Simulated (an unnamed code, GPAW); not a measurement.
# BaCd2N2 (model structure): convergence and level of theory in optics

Settings are changed, step by step, from a base run on BaCd2N2 (model structure). The cell was made here by substitution or stacking, whether or not such a phase is known. It was built so: All Mg replaced by Cd and P replaced by N in the P-3m1 structure of BaMg2P2. The cell is first relaxed with the unnamed code.

Method: DFT, LDA, plane-wave PAW (GPAW data sets), scalar-relativistic, RPA, optical limit, in GPAW 26.7.0.

Most raw output is cut from this account.

### Step 1. Starting point

It takes space group P-3m1 (No. 164, trigonal). Conventional cell: a = 4.009 Å, b = 4.009 Å, c = 6.990 Å, α = 90.00°, β = 90.00°, γ = 120.00°. Nearest to Ba lie 6 N at 3.03 Å. Cd has 4 N at 2.40 to 2.42 Å nearest. Nearest to N lie 4 Cd at 2.40 to 2.42 Å and 3 Ba at 3.03 Å. All Mg replaced by Cd and P replaced by N in the P-3m1 structure of BaMg2P2. Farther neighbours and most contacts between anions are not listed.

Coordinates:

```cif
data_structure
_symmetry_space_group_name_H-M 'P 1'
_symmetry_Int_Tables_number 1
_cell_length_a 4.0088
_cell_length_b 4.0088
_cell_length_c 6.9895
_cell_angle_alpha 90.000
_cell_angle_beta 90.000
_cell_angle_gamma 120.000
_cell_volume 97.28
loop_
_atom_site_label
_atom_site_type_symbol
_atom_site_fract_x
_atom_site_fract_y
_atom_site_fract_z
_atom_site_occupancy
Ba1 Ba 0.00000 0.00000 0.00000 1
Cd2 Cd 0.33333 0.66667 0.62186 1
Cd3 Cd 0.66667 0.33333 0.37814 1
N4 N 0.33333 0.66667 0.27875 1
N5 N 0.66667 0.33333 0.72125 1
```

### Step 2. Relaxation

Spectra hang on bond lengths, so the cell is first brought to its minimum.

This step: DFT, LDA, plane-wave PAW, default files, scalar-relativistic, relaxation (unnamed code).

The input, input.yaml:

```yaml
crystal:
  lattice:
    - [4.00883108, 0.0, 0.0]
    - [-2.00441554, 3.47174956, 0.0]
    - [0.0, 0.0, 6.9895194]
  atoms:
    - { symbol: Ba, position: [0.0, 0.0, 0.0] }
    - { symbol: Cd, position: [0.33333333, 0.66666667, 0.62186273] }
    - { symbol: Cd, position: [0.66666667, 0.33333333, 0.37813727] }
    - { symbol: "N", position: [0.33333333, 0.66666667, 0.27875147] }
    - { symbol: "N", position: [0.66666667, 0.33333333, 0.72124853] }
kpoints:
  mp_grid: { grid: [7, 7, 3] }
scf:
  occupations: { method: fermi_dirac, width: 0.05 }
hamiltonian:
  xc: lda
output:
  forces: true
  stress: true
relax:
  f_tol: 0.02
  max_steps: 50
  cell: {}
```

Started as:

```sh
dft run input.yaml --threads 1 --pin off --max-ram 4096MiB --backend cpu --events-out ev --progress --plain --runs-dir out
```

Run time: 28 s. Hardware: 1 thread of Arm Neoverse V2, shared host; peak memory 0.38 GiB.

Step by step:

| step | energy less that of the first step (eV) | largest force component (eV/Å) | pressure (GPa) | volume (Å³) |
| --- | --- | --- | --- | --- |
| 1 | 0.0000 | 0.4078 | -9.51 | 97.28 |
| 2 | -0.5163 | 0.3722 | -1.76 | 86.24 |
| 3 | -0.5543 | 0.1220 | 1.05 | 83.49 |
| 4 | -0.5610 | 0.0287 | 0.20 | 84.09 |
| 5 | -0.5619 | 0.0182 | 0.08 | 84.17 |
| 6 | -0.5618 | 0.0010 | 0.00 | 84.23 |
| 7* | -0.5492 | 0.0022 | -0.22 | 84.23 |
| 8 | -0.5497 | 0.0009 | 0.00 | 84.05 |
| 9* | -0.5494 | 0.0009 | 0.00 | 84.05 |

Relaxation steps marked * repeat the geometry before them on a plane-wave basis chosen anew for their cell, so energy and pressure can jump there.

Forces are held to the 12 operations that the run works with; a distortion that breaks them can't arise in this run.

| conventional cell, symmetrised | before | after | change |
| --- | --- | --- | --- |
| a (Å) | 4.009 | 3.802 | -5.2 % |
| b (Å) | 4.009 | 3.802 | -5.2 % |
| c (Å) | 6.990 | 6.713 | -4.0 % |
| volume (Å³/atom) | 19.46 | 16.81 | -13.6 % |

The atoms that moved most (Å, as changes of fractional coordinates times the final cell):

| atom | dx | dy | dz | length |
| --- | --- | --- | --- | --- |
| N5 | 0.000 | 0.000 | 0.113 | 0.113 |
| N4 | 0.000 | 0.000 | -0.113 | 0.113 |
| Cd2 | 0.000 | 0.000 | 0.087 | 0.087 |
| Cd3 | 0.000 | 0.000 | -0.087 | 0.087 |

Final coordinates:

```cif
data_structure
_symmetry_space_group_name_H-M 'P 1'
_symmetry_Int_Tables_number 1
_cell_length_a 3.8023
_cell_length_b 3.8023
_cell_length_c 6.7131
_cell_angle_alpha 90.000
_cell_angle_beta 90.000
_cell_angle_gamma 120.000
_cell_volume 84.05
loop_
_atom_site_label
_atom_site_type_symbol
_atom_site_fract_x
_atom_site_fract_y
_atom_site_fract_z
_atom_site_occupancy
Ba1 Ba 0.00000 0.00000 0.00000 1
Cd2 Cd 0.33333 0.66667 0.63479 1
Cd3 Cd 0.66667 0.33333 0.36521 1
N4 N 0.33333 0.66667 0.26195 1
N5 N 0.66667 0.33333 0.73805 1
```

The relaxation ends with a largest force component of 9.0e-4 eV/Å and a pressure of 0.00 GPa.

### Step 3. Ground state

The self-consistent density comes first; it also tells whether there is a gap, which decides the occupations and the need for a Drude term.

This step: DFT, LDA, plane-wave PAW (GPAW data sets), scalar-relativistic, ground state (GPAW 26.7.0).

The input, gs.py:

```python
from ase import Atoms
from ase.dft.bandgap import bandgap
from gpaw import GPAW, PW, FermiDirac

atoms = Atoms(['Ba', 'Cd', 'Cd', 'N', 'N'],
              cell=[[3.80232776, 0.00000000, 0.00000000],
                    [-1.90116388, 3.29291244, 0.00000000],
                    [0.00000000, 0.00000000, 6.71307330]],
              scaled_positions=[[0.00000000, 0.00000000, 1.00000000],
                                [0.33333333, 0.66666667, 0.63478835],
                                [0.66666667, 0.33333333, 0.36521165],
                                [0.33333333, 0.66666667, 0.26194770],
                                [0.66666667, 0.33333333, 0.73805230]],
              pbc=[True, True, True])
atoms.calc = GPAW(mode=PW(450), xc='LDA', kpts={'size': (7, 7, 4), 'gamma': True},
                  occupations=FermiDirac(0.05), maxiter=150, txt='gs.txt')
print('energy (eV)', atoms.get_potential_energy())
print('Fermi level (eV)', atoms.calc.get_fermi_level())
print('valence electrons', atoms.calc.get_number_of_electrons())
print('gap (eV)', bandgap(atoms.calc, output=None)[0])
print('direct gap (eV)', bandgap(atoms.calc, direct=True, output=None)[0])
atoms.calc.write('gs.gpw')
```

Started as:

```sh
OMP_NUM_THREADS=1 python gs.py
```

Read-outs, printed or worked out from the files:

| Property | Result |
| --- | --- |
| energy | -21.85 eV |
| Fermi energy | 8.256 eV |
| electrons | 44 |

There are states at the Fermi level within the smearing, so the occupations stay smeared and the carriers get a Drude term.

### Step 4. Bands for the response

The response needs many more empty bands than the density does.

This step: DFT, LDA, plane-wave PAW (GPAW data sets), scalar-relativistic, bands at fixed density (GPAW 26.7.0).

The input, nscf.py:

```python
from ase.dft.bandgap import bandgap
from gpaw import GPAW, FermiDirac

calc = GPAW('gs.gpw').fixed_density(kpts={'size': (12, 12, 6), 'gamma': True}, nbands=57, convergence={'bands': 51},
                                    occupations=FermiDirac(0.05), txt='nscf.txt')
print('gap (eV)', bandgap(calc, output=None)[0])
print('direct gap (eV)', bandgap(calc, direct=True, output=None)[0])
print('top band over the Fermi level (eV)', min(calc.get_eigenvalues(kpt=k)[50] for k in range(len(calc.get_ibz_k_points()))) - calc.get_fermi_level())
calc.write('full.gpw', mode='all')
```

Started as:

```sh
OMP_NUM_THREADS=1 python nscf.py
```

### Step 5. Dielectric function, RPA

Local fields let the induced charge screen the field inside the cell, which as a rule lowers ε, most along directions where the density is uneven.

This step: DFT, LDA, plane-wave PAW (GPAW data sets), scalar-relativistic, RPA, optical limit (GPAW 26.7.0).

The input, df.py:

```python
from gpaw.response.df import DielectricFunction

df = DielectricFunction('full.gpw', frequencies={'type': 'nonlinear', 'domega0': 0.03, 'omega2': 8},
                        ecut=50,
                        eta=0.1,
                        nbands=51,
                        rate=0.05,
                        txt='df.txt')
for direction in ['x', 'z']:
    df.get_dielectric_function(xc='RPA', direction=direction, filename=f'df_{direction}.csv')
```

Started as:

```sh
OMP_NUM_THREADS=1 python df.py
```

The Im ε has structure finer than the step of the table below, so its rows give means over 0.5 eV, whole bins alone (the curve runs from 0.305 to 21.6 eV). Peaks (eV: height): E ∥ x 0.52: 6.42, 1.88: 5.48, 3.26: 9.32, 3.68: 9.65, 6.07: 5.98; E ∥ z 2.55: 12, 3.14: 10.4, 7.67: 7.47.

Sum at mesh points, not converged in k. The Im ε by photon energy; means over each step:

| photon energy (eV) | E ∥ x | E ∥ z |
| --- | --- | --- |
| 1.0 | 3.81 | 3.88 |
| 1.5 | 4.67 | 3.60 |
| 2.0 | 4.77 | 5.18 |
| 2.5 | 6.38 | 10.0 |
| 3.0 | 8.14 | 9.26 |
| 3.5 | 8.80 | 7.51 |
| 4.0 | 7.37 | 6.91 |
| 4.5 | 6.37 | 5.50 |
| 5.0 | 5.22 | 4.58 |
| 5.5 | 4.50 | 4.28 |
| 6.0 | 5.91 | 4.26 |
| 6.5 | 5.70 | 4.25 |
| 7.0 | 5.25 | 5.04 |
| 7.5 | 4.90 | 6.61 |
| 8.0 | 4.08 | 6.76 |
| 8.5 | 3.65 | 4.20 |
| 9.0 | 3.17 | 3.13 |
| 9.5 | 2.69 | 3.11 |
| 10.0 | 2.58 | 2.85 |
| 10.5 | 2.14 | 2.61 |
| 11.0 | 1.89 | 2.05 |
| 11.5 | 1.98 | 1.92 |
| 12.0 | 1.76 | 1.51 |
| 12.5 | 1.44 | 1.32 |
| 13.0 | 1.35 | 1.54 |
| 13.5 | 1.46 | 1.66 |
| 14.0 | 1.49 | 1.56 |
| 14.5 | 1.46 | 1.33 |
| 15.0 | 1.28 | 1.26 |
| 15.5 | 1.13 | 1.11 |
| 16.0 | 1.13 | 1.03 |
| 16.5 | 0.999 | 0.961 |
| 17.0 | 0.870 | 0.861 |
| 17.5 | 0.904 | 0.851 |
| 18.0 | 0.924 | 0.872 |
| 18.5 | 0.967 | 1.01 |
| 19.0 | 1.00 | 1.01 |
| 19.5 | 1.04 | 1.01 |
| 20.0 | 1.08 | 0.947 |
| 20.5 | 1.13 | 0.934 |
| 21.0 | 1.05 | 0.905 |

### Step 6. A changed input

In this try the input is made faulty on purpose, to show what that does.

df.py: that of step 5 with these lines changed.

```diff
@@ -8,3 +8,3 @@
                         txt='df.txt')
-for direction in ['x', 'z']:
+for direction in ['w']:
     df.get_dielectric_function(xc='RPA', direction=direction, filename=f'df_{direction}.csv')
```

Started as:

```sh
OMP_NUM_THREADS=1 python df.py
```

The run ended with an error.

The fault put into the input: a direction that is no axis.

The base run's input doesn't have this fault.

### Step 7. ALDA kernel

ALDA on top of RPA lets exchange and correlation respond too.

This step: DFT, LDA, plane-wave PAW (GPAW data sets), scalar-relativistic, linear-response TDDFT with the ALDA kernel, optical limit (GPAW 26.7.0).

df.py: that of step 6 with these lines changed.

```diff
@@ -8,3 +8,3 @@
                         txt='df.txt')
-for direction in ['w']:
-    df.get_dielectric_function(xc='RPA', direction=direction, filename=f'df_{direction}.csv')
+for direction in ['x']:
+    df.get_dielectric_function(xc='ALDA', direction=direction, filename=f'df_{direction}.csv')
```

Started as:

```sh
OMP_NUM_THREADS=1 python df.py
```

The Im ε has structure finer than the step of the table below, so its rows give means over 0.5 eV, whole bins alone (the curve runs from 0.305 to 21.6 eV). Peaks (eV: height): base run 0.52: 6.42, 1.88: 5.48, 3.26: 9.32, 3.68: 9.65, 6.07: 5.98; ALDA kernel 0.52: 6.49, 1.88: 5.69, 3.26: 9.74, 3.68: 9.96, 5.87: 6.15.

The runs together. Im ε against photon energy; means over each step:

| photon energy (eV) | base run | ALDA kernel |
| --- | --- | --- |
| 1.0 | 3.81 | 3.89 |
| 1.5 | 4.67 | 4.82 |
| 2.0 | 4.77 | 4.96 |
| 2.5 | 6.38 | 6.70 |
| 3.0 | 8.14 | 8.58 |
| 3.5 | 8.80 | 9.15 |
| 4.0 | 7.37 | 7.40 |
| 4.5 | 6.37 | 6.43 |
| 5.0 | 5.22 | 5.25 |
| 5.5 | 4.50 | 4.61 |
| 6.0 | 5.91 | 6.05 |
| 6.5 | 5.70 | 5.78 |
| 7.0 | 5.25 | 5.29 |
| 7.5 | 4.90 | 4.92 |
| 8.0 | 4.08 | 4.14 |
| 8.5 | 3.65 | 3.73 |
| 9.0 | 3.17 | 3.26 |
| 9.5 | 2.69 | 2.76 |
| 10.0 | 2.58 | 2.65 |
| 10.5 | 2.14 | 2.17 |
| 11.0 | 1.89 | 1.92 |
| 11.5 | 1.98 | 2.01 |
| 12.0 | 1.76 | 1.78 |
| 12.5 | 1.44 | 1.47 |
| 13.0 | 1.35 | 1.38 |
| 13.5 | 1.46 | 1.54 |
| 14.0 | 1.49 | 1.62 |
| 14.5 | 1.46 | 1.56 |
| 15.0 | 1.28 | 1.34 |
| 15.5 | 1.13 | 1.19 |
| 16.0 | 1.13 | 1.20 |
| 16.5 | 0.999 | 1.04 |
| 17.0 | 0.870 | 0.922 |
| 17.5 | 0.904 | 0.960 |
| 18.0 | 0.924 | 0.994 |
| 18.5 | 0.967 | 1.03 |
| 19.0 | 1.00 | 1.07 |
| 19.5 | 1.04 | 1.11 |
| 20.0 | 1.08 | 1.16 |
| 20.5 | 1.13 | 1.21 |
| 21.0 | 1.05 | 1.08 |

### Step 8. Carrier damping, 0.01 eV

The Drude term's damping is changed.

This step: DFT, LDA, plane-wave PAW (GPAW data sets), scalar-relativistic, RPA, optical limit (GPAW 26.7.0).

The input, df.py:

```python
from gpaw.response.df import DielectricFunction

df = DielectricFunction('full.gpw', frequencies={'type': 'nonlinear', 'domega0': 0.03, 'omega2': 8},
                        ecut=50,
                        eta=0.1,
                        nbands=51,
                        rate=0.01,
                        txt='df.txt')
for direction in ['x']:
    df.get_dielectric_function(xc='RPA', direction=direction, filename=f'df_{direction}.csv')
```

Started as:

```sh
OMP_NUM_THREADS=1 python df.py
```

The Im ε has structure finer than the step of the table below, so its rows give means over 1 eV, whole bins alone (the curve runs from 0.305 to 21.6 eV). Peaks (eV: height): base run 0.5: 6.42, 1.9: 5.48, 3.3: 9.32, 3.7: 9.65, 6.1: 5.98; carrier damping, 0.01 eV 0.5: 6.38, 1.9: 5.48, 3.3: 9.32, 3.7: 9.65, 6.1: 5.98.

The runs together. Table of Im ε by photon energy; means over each step:

| photon energy (eV) | base run | carrier damping, 0.01 eV |
| --- | --- | --- |
| 1 | 4.59 | 4.58 |
| 2 | 4.98 | 4.98 |
| 3 | 7.92 | 7.92 |
| 4 | 7.63 | 7.63 |
| 5 | 5.21 | 5.21 |
| 6 | 5.58 | 5.58 |
| 7 | 5.29 | 5.29 |
| 8 | 4.16 | 4.16 |
| 9 | 3.17 | 3.17 |
| 10 | 2.49 | 2.49 |
| 11 | 1.92 | 1.92 |
| 12 | 1.77 | 1.77 |
| 13 | 1.38 | 1.38 |
| 14 | 1.49 | 1.49 |
| 15 | 1.29 | 1.29 |
| 16 | 1.10 | 1.10 |
| 17 | 0.904 | 0.904 |
| 18 | 0.930 | 0.930 |
| 19 | 0.994 | 0.994 |
| 20 | 1.09 | 1.09 |
| 21 | 1.06 | 1.06 |

### Step 9. Coarser mesh, 6×6×6

A change of the response mesh tests the sum over the zone.

This step: DFT, LDA, plane-wave PAW (GPAW data sets), scalar-relativistic, bands at fixed density (GPAW 26.7.0).

nscf.py: that of step 4 with these lines changed.

```diff
@@ -3,3 +3,3 @@
 
-calc = GPAW('gs.gpw').fixed_density(kpts={'size': (12, 12, 6), 'gamma': True}, nbands=57, convergence={'bands': 51},
+calc = GPAW('gs.gpw').fixed_density(kpts={'size': (6, 6, 6), 'gamma': True}, nbands=57, convergence={'bands': 51},
                                     occupations=FermiDirac(0.05), txt='nscf.txt')
```

Started as:

```sh
OMP_NUM_THREADS=1 python nscf.py
```

### Step 10. Dielectric function on the coarser mesh, 6×6×6

The spectrum is a sum over the zone, so the mesh is the first thing to converge.

This step: DFT, LDA, plane-wave PAW (GPAW data sets), scalar-relativistic, RPA, optical limit (GPAW 26.7.0).

df.py: that of step 8 with these lines changed.

```diff
@@ -6,3 +6,3 @@
                         nbands=51,
-                        rate=0.01,
+                        rate=0.05,
                         txt='df.txt')
```

Started as:

```sh
OMP_NUM_THREADS=1 python df.py
```

The sum runs over mesh points 0.32 Å⁻¹ apart with no interpolation, so peaks are partly noise of the mesh, and the Drude plasma energy, a sum over the Fermi surface, isn't converged.

The Im ε has structure finer than the step of the table below, so its rows give means over 0.5 eV, whole bins alone (the curve runs from 0.305 to 21.6 eV). Peaks (eV: height): base run 0.52: 6.42, 1.88: 5.48, 3.26: 9.32, 3.68: 9.65, 6.07: 5.98; dielectric function on the coarser mesh, 6×6×6 0.52: 19.3, 1.31: 12.7, 2.55: 10.2, 3.26: 11.2, 5.87: 6.82.

The runs together. The Im ε by photon energy; means over each step:

| photon energy (eV) | base run | dielectric function on the coarser mesh, 6×6×6 |
| --- | --- | --- |
| 1.0 | 3.81 | 3.98 |
| 1.5 | 4.67 | 8.56 |
| 2.0 | 4.77 | 4.89 |
| 2.5 | 6.38 | 8.50 |
| 3.0 | 8.14 | 8.80 |
| 3.5 | 8.80 | 8.76 |
| 4.0 | 7.37 | 6.40 |
| 4.5 | 6.37 | 5.69 |
| 5.0 | 5.22 | 5.96 |
| 5.5 | 4.50 | 4.59 |
| 6.0 | 5.91 | 5.94 |
| 6.5 | 5.70 | 5.89 |
| 7.0 | 5.25 | 4.95 |
| 7.5 | 4.90 | 4.67 |
| 8.0 | 4.08 | 4.32 |
| 8.5 | 3.65 | 3.88 |
| 9.0 | 3.17 | 3.11 |
| 9.5 | 2.69 | 2.76 |
| 10.0 | 2.58 | 2.45 |
| 10.5 | 2.14 | 2.06 |
| 11.0 | 1.89 | 2.00 |
| 11.5 | 1.98 | 1.90 |
| 12.0 | 1.76 | 1.75 |
| 12.5 | 1.44 | 1.47 |
| 13.0 | 1.35 | 1.44 |
| 13.5 | 1.46 | 1.46 |
| 14.0 | 1.49 | 1.51 |
| 14.5 | 1.46 | 1.44 |
| 15.0 | 1.28 | 1.20 |
| 15.5 | 1.13 | 1.15 |
| 16.0 | 1.13 | 1.06 |
| 16.5 | 0.999 | 1.16 |
| 17.0 | 0.870 | 0.881 |
| 17.5 | 0.904 | 0.795 |
| 18.0 | 0.924 | 0.865 |
| 18.5 | 0.967 | 1.06 |
| 19.0 | 1.00 | 1.000 |
| 19.5 | 1.04 | 1.06 |
| 20.0 | 1.08 | 1.08 |
| 20.5 | 1.13 | 1.14 |
| 21.0 | 1.05 | 1.07 |

### Step 11. What came out

In words: The carriers' damping of 0.05 eV is typed, not computed; it shapes the response at the lowest energies. Spin-orbit coupling is left out although heavy atoms are present. The curves end at 22 eV, about where the summed bands run out. In this version of GPAW the matrix elements of the optical limit are incomplete, which can lower ε − 1 by up to a tenth where first-row anions or d states rule, and shift it by more in d metals. GPAW's carrier term has the form −ωp²/(ω + i·rate)², which damps like twice the rate and fails at low energy, so the curves leave the lowest energies out. In the base run the sum runs over mesh points 0.16 Å⁻¹ apart with no interpolation, so peaks are partly noise of the mesh, and the Drude plasma energy, a sum over the Fermi surface, isn't converged.

[Machine, clock and banner lines and Python warnings are left out of the logs.]

[Logs are printed without paths, hosts, clocks, repeated set-up lines and the standing remarks that a program may print on its own settings, such as how far it seeks lower states.]

[Hosts, paths, dates, database ids (printed as entryN), source tags and the programs' standing remarks are cut or masked in the printed files.]
